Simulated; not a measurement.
## Bands by layer and vacuum level of the (110) face of hcp Mg (16-atom slab)

Aim: the bands that angle-resolved photoemission would see on the (110) face of hcp Mg (16-atom slab), and the vacuum level.

Main program and level: unnamed code; DFT, PBE, plane-wave PAW, default files, scalar-relativistic, in the first sound run; inputs show where later runs differ.

### Step 1. Set-up

The structure is hexagonal, space group P6_3/mmc (No. 194). Conventional cell: a = 3.209 Å, b = 3.209 Å, c = 5.210 Å, α = 90.00°, β = 90.00°, γ = 120.00°. Mg has 12 Mg at 3.20 to 3.21 Å nearest.

### Step 2. The crystal that the slab is cut from

The crystal itself, as given and without relaxation, is the reference for what the surface changes.

File input.yaml:

```yaml
crystal:
  lattice:
    - [3.2093, 0.0, 0.0]
    - [-1.60465, 2.7793353284, 0.0]
    - [0.0, 0.0, 5.2103]
  atoms:
    - { symbol: Mg, position: [0.6666666667, 0.3333333333, 0.75] }
    - { symbol: Mg, position: [0.3333333333, 0.6666666667, 0.25] }
kpoints:
  mp_grid: { grid: [18, 18, 8] }
scf:
  occupations: { method: fermi_dirac, width: 0.05 }
  n_extra_bands: 12
hamiltonian:
  xc: pbe
  pseudopotentials: { kind: paw }
output:
  forces: true
  stress: true
  dos:
    projected: true
    de: 0.05
    e_range: [-30, 12]
    nscf_kmesh: { grid: [18, 18, 12] }
```

On the command line:

```console
dft run input.yaml --threads 4 --pin off --max-ram 14336MiB --backend cpu --events-out ev --progress --plain --runs-dir out
```

Numbers of over 12 decimals in the logs are rounded to 6 here.

What it wrote:

```text
scf.n_extra_bands = 12 over 10 filled bands (N_el = 20.0): the run solves 22 bands
Engine: dft, aarch64-unknown-linux-gnu
Pseudopotentials: kind: paw
Pseudopotential: Mg, paw, valence charge 10, recommended cutoff 420 eV (normal), Mg.paw
Functional definition: PBE
  parameter kappa = 0.804
  parameter beta = 0.066725
  exchange = pbe_x(kappa = kappa, mu = beta*pi^2/3)
  correlation = pbe_c(beta = beta)
Crystal: 2 atoms, lattice volume = 46.474 Å³
Basis set: ecut = 420 eV, 941 PW (Γ), exchange–correlation on 48×48×72 points (8 copies of the dense FFT grid, shifted against one another)
Bands: 22, of which v1, the nominal top of the filled ones, is band 10 counted from 1 (9 counted from 0)
Symmetry: 24 space group operations
Space group: P63/mmc (ITA 194), of the structure as read, at distance tolerance 3.6e-5 Å
k-points: 185 of 2592
Non-local potential: Mg, projectors of the file, l = 0: 3, l = 1: 2, l = 2: 1
PAW form: soft (Blöchl's): semilocal exchange-correlation on the pseudo side does not see the compensation charge
PAW one-centre angular grid: Mg, 110 points (default); XC on 64 Gauss nodes
Initial density: superposition of atomic densities (neutral atoms: chi_scale 0, normalization atom), corrected by the library's trained network
Initial wavefunctions: pseudopotential atomic-orbital guess
Functional: x = pbe(κ = 0.804, μ = 0.219515), c = pbe(β = 0.066725)
SCF iter   1: F=—  HF=-3847.608116 eV  |F-HF|=—  |Δ(HF+E_count)|=         —  Δρ=8.66e-4  dr2=4.21e-4  ethr=1.77e-3  ⟨swp⟩=5.4  Hψ=18693  notcnv=0  defer=587
preconditioner: auto → none  [metal: Δε(μ)=0.007 eV  Ē_g=12.553 eV  σ=0.050 eV  W_gap=0.04  n_scr=8 (ndim 8)  ℏωp=10.9 eV  f_vac=0.000  D(μ)=0.94/eV (n_scr^D=2)  sad-step TF]
SCF iter   2: F=—  HF=-3847.608081 eV  |F-HF|=—  |Δ(HF+E_count)|=   3.51e-5  Δρ=6.01e-4  dr2=2.04e-4  ethr=2.10e-6  ⟨swp⟩=2.1  Hψ=6987  notcnv=0  defer=658
SCF iter   3: F=—  HF=-3847.608097 eV  |F-HF|=—  |Δ(HF+E_count)|=   1.62e-5  Δρ=2.52e-4  dr2=1.78e-5  ethr=1.02e-6  ⟨swp⟩=2.0  Hψ=4817  notcnv=0  defer=658
SCF iter   4: F=—  HF=-3847.608109 eV  |F-HF|=—  |Δ(HF+E_count)|=   1.17e-5  Δρ=9.87e-5  dr2=2.28e-6  ethr=8.90e-8  ⟨swp⟩=2.8  Hψ=5571  notcnv=0  defer=658
iter 5 did not close the SCF: its close was put off for the readings that it lacked (scf_convergence_deferred on its scf_iter line)
SCF iter   5: F=-3847.608107 eV  HF=-3847.608107 eV  |F-HF|=1.87e-8  |Δ(HF+E_count)|=   1.65e-6  Δρ=8.64e-6  dr2=2.86e-8  ethr=1.14e-8  ⟨swp⟩=2.0  Hψ=5013  notcnv=0  defer=658
SCF iter   6: F=-3847.608107 eV  HF=-3847.608107 eV  |F-HF|=2.64e-9  |Δ(HF+E_count)|=   2.28e-8  Δρ=2.93e-6  dr2=1.96e-9  ethr=1.43e-10  ⟨swp⟩=6.3  Hψ=15755  notcnv=0
SCF 1 converged in 6 iterations: F = -3847.608107 eV  dr2 = 1.96e-9
  greatest PAW one-centre occupation: 1.000 electrons in one spin orbital (limit 2), on the Mg atom at site 1 (counted from 0), in its partial waves of l = 0
NSCF: frozen V_eff on 259 k-points
SCF converged after 6 iterations
Free energy (F): -3847.608107 eV
Harris-Foulkes:  -3847.608107 eV  (|F-HF|=2.64e-9)
Internal energy: -3847.600634 eV  (E = F + TS)
E sigma→0 (E₀):  -3847.604371 eV
Entropy (-TS):   -0.007473 eV (-3.736 meV/atom)
Fermi energy:    5.556338 eV
--- Per-component energies (eV) ---
  E_band       = -717.125375
  E_kinetic    = 149.496708
  E_local      = -3250.346411  (includes V_loc(G=0)·N_el)
  E_nonlocal   = 191.366041
  E_hartree    = 1161.103841
  E_xc         = -56.721858
  E_vxc        = -73.167457  (∫ρ·V_xc dr)
  E_paw        = -585.107126  (= ΣΔE_a)
  E_vpaw       = -56.679449  (= ΣTr[D̂ρ^β])
  E_aug_tail   = -0.000008  (compensation charges beyond the density's cutoff)
  E_ewald      = -1457.391822
  E_smearing   = -0.007473  (= −TS)
  E_closure    = -0.000000  (closes the sum)
  Σ components = -3847.608107   (vs F -3847.608107, Δ=0.00e0)
--- Forces (eV/Å), atoms counted from 1 ---
  atom   1  Mg     0.00000000    -0.00000000     0.00000000
  atom   2  Mg     0.00000000     0.00000000     0.00000000
  max |Σ_I F_I| component: 4.63e-18 eV/Å
--- Stress (GPa, compression-positive) ---
       -0.288346       0.000000       0.000000
        0.000000      -0.288346       0.000000
        0.000000       0.000000      -0.782116
  P = ⅓ Tr σ = -0.4529 GPa (-4.529 kbar)
--- Band table (eV; the first three rows and the last of 185) ---
  k-point 0: bands = [... 6 lower, -37.2040, -37.2040, -1.3274, 3.8946, 4.3101, 16.4100, 16.4100, 16.5079, ... 8 higher]
  k-point 1: bands = [... 6 lower, -37.2042, -37.2042, -1.2402, 2.8396, 5.5155, 16.3866, 16.4789, 16.4789, ... 8 higher]
  k-point 2: bands = [... 6 lower, -37.2047, -37.2047, -0.9792, 1.7557, 7.0503, 14.4892, 16.6781, 16.6781, ... 8 higher]
  k-point 184: bands = [... 6 lower, -37.2111, -37.2111, 5.7577, 5.7577, 6.2326, 6.2326, 7.0686, 7.0686, ... 8 higher]
```

The job ended after 3.7 s (4 threads of Arm Neoverse V1, shared host; peak memory 0.42 GiB; 14 s of CPU time).

This step gave:

```
free energy                                    : -3847.6081 eV
energy at zero smearing                        : -3847.6044 eV
smearing term TS                               : 0.007473 eV
Fermi energy                                   : 5.556 eV
symmetry operations                            : 24
pressure                                       : -0.4529 GPa
zero of energy                                 : Fermi level
share of occupied states in no projected shell : 0.2749 of the occupied states in the window
DOS at the Fermi level                         : 0.7778 states/eV/cell
```

The DOS has structure finer than the step of the table below, so its rows give means over 1 eV, whole bins alone (the curve runs from -8.32 to 12.0 eV). Peaks (eV: height): total -1.1: 0.965, 0.7: 1.08, 10.9: 1.57; Mg 3s -2.4: 0.589, 0.7: 0.355, 2.1: 0.208; Mg 3p* 10.9: 1.56.

* holds the states left over by the projection beside any projected weight of its own. Table of DOS by E, zero at the Fermi level; means over each step; values in states/eV/cell:

```csv
E (eV),total,Mg 3s,Mg 3p*
-7,0.0418,0.0418,2.6e-5
-6,0.286,0.285,8.6e-4
-5,0.435,0.430,0.00584
-4,0.550,0.525,0.0247
-3,0.652,0.571,0.0812
-2,0.757,0.530,0.227
-1,0.869,0.371,0.498
0,0.767,0.277,0.490
1,1.02,0.262,0.762
2,0.974,0.171,0.802
3,1.08,0.146,0.933
4,1.13,0.0879,1.04
5,1.11,0.0628,1.05
6,1.22,0.0750,1.15
7,1.33,0.0487,1.28
8,1.31,0.0271,1.29
9,1.41,0.0258,1.38
10,1.47,0.0168,1.45
11,1.40,0.00948,1.39
```

Recipe: projected DOS times atomic cross section and asymmetry factor (linear light, 0° from the polarisation), occupied states only, Fermi edge at 300 K, a Lorentzian width of 0.1 eV growing by 0 eV per eV of binding energy, and a resolution of 0.2 eV. Curves are cut 10 eV under the photon energy, above any shell that the free atom's threshold puts out of reach, or at the lower edge of the window: 8.3 eV at 21.2 eV, 8.3 eV at 40.8 eV, 8.3 eV at 250 eV, 8.3 eV at 1486.7 eV and 8.3 eV at 9251.7 eV. Matrix elements of the solid and inelastic losses aren't modelled, nor non-dipole terms, which matter above 3 keV.

How the area divides among the shells (%):

```csv
shell,21.2 eV,40.8 eV,250 eV,1486.7 eV,9251.7 eV
Mg 3s,96.7,87.1,90.4,98.4,99.8
Mg 3p*,3.3,12.9,9.6,1.6,0.2
```

At the Fermi level the DOS is 0.78 states/eV a cell.

### Step 3. Relaxation

System of this step: Mg. The cell holds 16 atoms: 16 Mg. Cell: a = 5.210 Å, b = 5.559 Å, c = 27.233 Å, α = 90.0°, β = 90.0°, γ = 90.0°. It derives from Mg. How the cell was made: stoichiometric; both faces alike. Regions: L1, 2 atoms (2 Mg); L2, 2 atoms (2 Mg); L3, 2 atoms (2 Mg); mid, 4 atoms (4 Mg); rest, 6 atoms (6 Mg). Vacuum lies along c.

Levels and vacuum steps follow bond lengths, so the atoms are relaxed first. 4 atoms are held to stand for the bulk.

File input.yaml:

```yaml
crystal:
  lattice:
    - [5.2103, 0.0, 0.0]
    - [0.0, 5.5586706568, 0.0]
    - [0.0, 0.0, 27.2325500001]
  atoms:
    - { symbol: Mg, position: [0.75, 0.333333333, 0.7062339] }
    - { symbol: Mg, position: [0.25, 0.666666667, 0.7062339] }
    - { symbol: Mg, position: [0.75, 0.833333333, 0.647309929] }
    - { symbol: Mg, position: [0.25, 0.166666667, 0.647309929] }
    - { symbol: Mg, position: [0.75, 0.333333333, 0.588385957] }
    - { symbol: Mg, position: [0.25, 0.666666667, 0.588385957] }
    - { symbol: Mg, position: [0.75, 0.833333333, 0.529461986] }
    - { symbol: Mg, position: [0.25, 0.166666667, 0.529461986] }
    - { symbol: Mg, position: [0.75, 0.333333333, 0.470538014] }
    - { symbol: Mg, position: [0.25, 0.666666667, 0.470538014] }
    - { symbol: Mg, position: [0.75, 0.833333333, 0.411614043] }
    - { symbol: Mg, position: [0.25, 0.166666667, 0.411614043] }
    - { symbol: Mg, position: [0.75, 0.333333333, 0.352690071] }
    - { symbol: Mg, position: [0.25, 0.666666667, 0.352690071] }
    - { symbol: Mg, position: [0.75, 0.833333333, 0.2937661] }
    - { symbol: Mg, position: [0.25, 0.166666667, 0.2937661] }
kpoints:
  mp_grid: { grid: [6, 6, 1] }
scf:
  occupations: { method: fermi_dirac, width: 0.05 }
  n_extra_bands: 13
hamiltonian:
  xc: pbe
  pseudopotentials: { kind: paw }
output:
  forces: true
  write_potential: true
  volumetric_format: []
relax:
  f_tol: 0.03
  max_steps: 45
  constraints: [{ sites: [6, 7, 8, 9] }]
```

What it wrote:

```text
[...]
Crystal: 16 atoms, lattice volume = 788.718 Å³
Basis set: ecut = 420 eV, 15449 PW (Γ), exchange–correlation on 72×80×384 points (8 copies of the dense FFT grid, shifted against one another)
Bands: 93, of which v1, the nominal top of the filled ones, is band 80 counted from 1 (79 counted from 0)
Symmetry: 8 space group operations
[...]
k-points: 16 of 36
[...]
SCF iter   1: F=—  HF=-30778.240490 eV  |F-HF|=—  |Δ(HF+E_count)|=         —  Δρ=7.02e-4  dr2=4.85e-2  ethr=1.77e-3  ⟨swp⟩=13.4  Hψ=7473  notcnv=0  defer=8
[...]
SCF iter   6: F=-30778.238829 eV  HF=-30778.238829 eV  |F-HF|=6.16e-9  |Δ(HF+E_count)|=   1.37e-7  Δρ=1.16e-6  dr2=2.58e-8  ethr=1.30e-10  ⟨swp⟩=8.6  Hψ=9407  notcnv=0
SCF 1 converged in 6 iterations: F = -30778.238829 eV  dr2 = 2.58e-8
[...]
relax step   1: F+E_penalty+E_count = -30778.23882879 eV  Δ(F+E_penalty+E_count) = +0.000e0 eV  max|allowed force component| = 1.343e-1 eV/Å  Δτ_max = 0.0000 Å  (6 SCF iters, dr2 threshold 2.25e-5 eV, accepted)
[...]
iter 1 solved again at ethr=1.92e-6 eV; its pass at ethr=3.10e-3 eV (dr2=3.06e-3 eV) is discarded
[...]
SCF iter   5: F=-30778.269857 eV  HF=-30778.269857 eV  |F-HF|=3.67e-8  |Δ(HF+E_count)|=   2.12e-6  Δρ=3.33e-6  dr2=1.44e-7  ethr=7.05e-10  ⟨swp⟩=11.6  Hψ=10994  notcnv=0
SCF 2 converged in 5 iterations: F = -30778.269857 eV  dr2 = 1.44e-7
relax step   2: F+E_penalty+E_count = -30778.26985696 eV  Δ(F+E_penalty+E_count) = -3.103e-2 eV  max|allowed force component| = 6.301e-2 eV/Å  Δτ_max = 0.0569 Å  (5 SCF iters, dr2 threshold 1.13e-6 eV, accepted)
SCF iter   1: F=—  HF=-30778.280073 eV  |F-HF|=—  |Δ(HF+E_count)|=         —  Δρ=5.31e-4  dr2=8.64e-3  ethr=1.80e-5  ⟨swp⟩=6.4  Hψ=4334  notcnv=0  defer=30
[...]
SCF iter   6: F=-30778.280066 eV  HF=-30778.280066 eV  |F-HF|=3.65e-9  |Δ(HF+E_count)|=   1.04e-7  Δρ=7.00e-7  dr2=4.74e-9  ethr=6.25e-11  ⟨swp⟩=10.2  Hψ=9866  notcnv=0
SCF 3 converged in 6 iterations: F = -30778.280066 eV  dr2 = 4.74e-9
[...]
relax step   3: F+E_penalty+E_count = -30778.28006590 eV  Δ(F+E_penalty+E_count) = -1.021e-2 eV  max|allowed force component| = 1.868e-2 eV/Å  Δτ_max = 0.0566 Å  (6 SCF iters, accepted)
NSCF: frozen V_eff on 16 k-points
the band table was solved once a step of the walk had ended and its energy, with any forces and stress, was formed, with the checks that follow a solve (7178 applications of the Hamiltonian). They found nothing against the state; the energy, forces and stress were not computed again (output.eigenvalues in the input reference)
SCF converged after 6 iterations
Free energy (F): -30778.280066 eV
[...]
Internal energy: -30778.226852 eV  (E = F + TS)
E sigma→0 (E₀):  -30778.253459 eV
Entropy (-TS):   -0.053214 eV (-3.326 meV/atom)
Fermi energy:    0.832258 eV
[...]
--- Forces (eV/Å), atoms counted from 1 ---
  atom   1  Mg    -0.00000000    -0.00610973     0.01031108
  atom   2  Mg     0.00000000     0.00610973     0.01031108
  atom   3  Mg     0.00000000     0.01399972    -0.00801535
  atom   4  Mg    -0.00000000    -0.01399972    -0.00801535
  atom   5  Mg    -0.00000000    -0.00491855    -0.01867708
  atom   6  Mg     0.00000000     0.00491855    -0.01867708
  atom   7  Mg    -0.00000000     0.03372785     0.00678485
  atom   8  Mg     0.00000000    -0.03372785     0.00678485
  atom   9  Mg    -0.00000000     0.03372785    -0.00678485
  atom  10  Mg     0.00000000    -0.03372785    -0.00678485
  atom  11  Mg    -0.00000000    -0.00491855     0.01867708
  atom  12  Mg     0.00000000     0.00491855     0.01867708
  atom  13  Mg     0.00000000     0.01399972     0.00801535
  atom  14  Mg    -0.00000000    -0.01399972     0.00801535
  atom  15  Mg    -0.00000000    -0.00610973    -0.01031108
  atom  16  Mg     0.00000000     0.00610973    -0.01031108
  max |Σ_I F_I| component: 1.73e-17 eV/Å
--- Band table (eV; the first three rows and the last of 16) ---
  k-point 0: bands = [... 76 lower, -0.1509, 0.1645, 0.3601, 0.4870, 0.6634, 1.0903, 1.2159, 1.6962, ... 9 higher]
  k-point 1: bands = [... 76 lower, 0.1568, 0.4354, 0.5459, 0.7853, 0.9882, 1.4011, 1.5185, 1.6431, ... 9 higher]
  k-point 2: bands = [... 76 lower, 0.3406, 0.6623, 0.9382, 1.1453, 1.3323, 1.4733, 1.5740, 1.7642, ... 9 higher]
  k-point 15: bands = [... 76 lower, -0.5817, -0.5817, -0.5817, -0.5817, 0.8524, 0.8524, 0.8524, 0.8524, ... 9 higher]
--- Relaxed structure (3 steps of the walk, 3 accepted, 0 SCFs on fresh bases) ---
  F+E_penalty+E_count = -30778.28006590 eV   max|allowed force component| = 1.868e-2 eV/Å
  atoms:
    - { symbol: Mg, position: [0.750000, 0.342766, 0.702607] }
    - { symbol: Mg, position: [0.250000, 0.657234, 0.702607] }
    - { symbol: Mg, position: [0.750000, 0.837755, 0.648902] }
    - { symbol: Mg, position: [0.250000, 0.162245, 0.648902] }
    - { symbol: Mg, position: [0.750000, 0.334979, 0.587589] }
    - { symbol: Mg, position: [0.250000, 0.665021, 0.587589] }
    - { symbol: Mg, position: [0.750000, 0.833333, 0.529461986] }
    - { symbol: Mg, position: [0.250000, 0.166666667, 0.529461986] }
    - { symbol: Mg, position: [0.750000, 0.333333333, 0.470538014] }
    - { symbol: Mg, position: [0.250000, 0.666666667, 0.470538014] }
    - { symbol: Mg, position: [0.750000, 0.834979, 0.412411] }
    - { symbol: Mg, position: [0.250000, 0.165021, 0.412411] }
    - { symbol: Mg, position: [0.750000, 0.337755, 0.351098] }
    - { symbol: Mg, position: [0.250000, 0.662245, 0.351098] }
    - { symbol: Mg, position: [0.750000, 0.842766, 0.297393] }
    - { symbol: Mg, position: [0.250000, 0.157234, 0.297393] }
```

The job ended after 57 s (4 threads; peak memory 1.9 GiB; 3.7 min of CPU time).

Relaxation path:

```csv
step,energy less that of the first step (eV),largest force component (eV/Å)
1,0.0000,0.1343
2,-0.0310,0.0630
3,-0.0412,0.0187
```

The run keeps the 8 symmetry operations that it works with, so distortions that break them were not tested.

The atoms that moved most (Å):

```csv
atom,dx,dy,dz,length
Mg1,0.000,0.052,-0.099,0.112
Mg2,0.000,-0.052,-0.099,0.112
Mg15,0.000,0.052,0.099,0.112
Mg16,0.000,-0.052,0.099,0.112
Mg14,0.000,-0.025,-0.043,0.050
Mg13,0.000,0.025,-0.043,0.050
Mg4,0.000,-0.025,0.043,0.050
Mg3,0.000,0.025,0.043,0.050
```

Numbers from this step:

- free energy: -30778.2801 eV
- energy at zero smearing: -30778.2535 eV
- smearing term TS: 0.05321 eV
- Fermi energy: 0.8323 eV
- symmetry operations: 8
- work function, upper face: 3.467 eV
- work function, lower face: 3.467 eV

The relaxation ends 2.6 meV an atom lower, with a largest force component of 0.019 eV/Å on the free atoms.

(Continued in part 2 of 3.)

[Logs are printed without paths, hosts, clocks, repeated set-up lines and the standing remarks that a program may print on its own settings, such as how far it seeks lower states.]

[Hosts, paths, dates, database ids (printed as entryN), source tags and the programs' standing remarks are cut or masked in the printed files.]

[Maps of the electrostatic potential energy from the program leave out the sawtooth potential of an applied field or a dipole correction, so their vacuum need not be flat; work functions include it.]
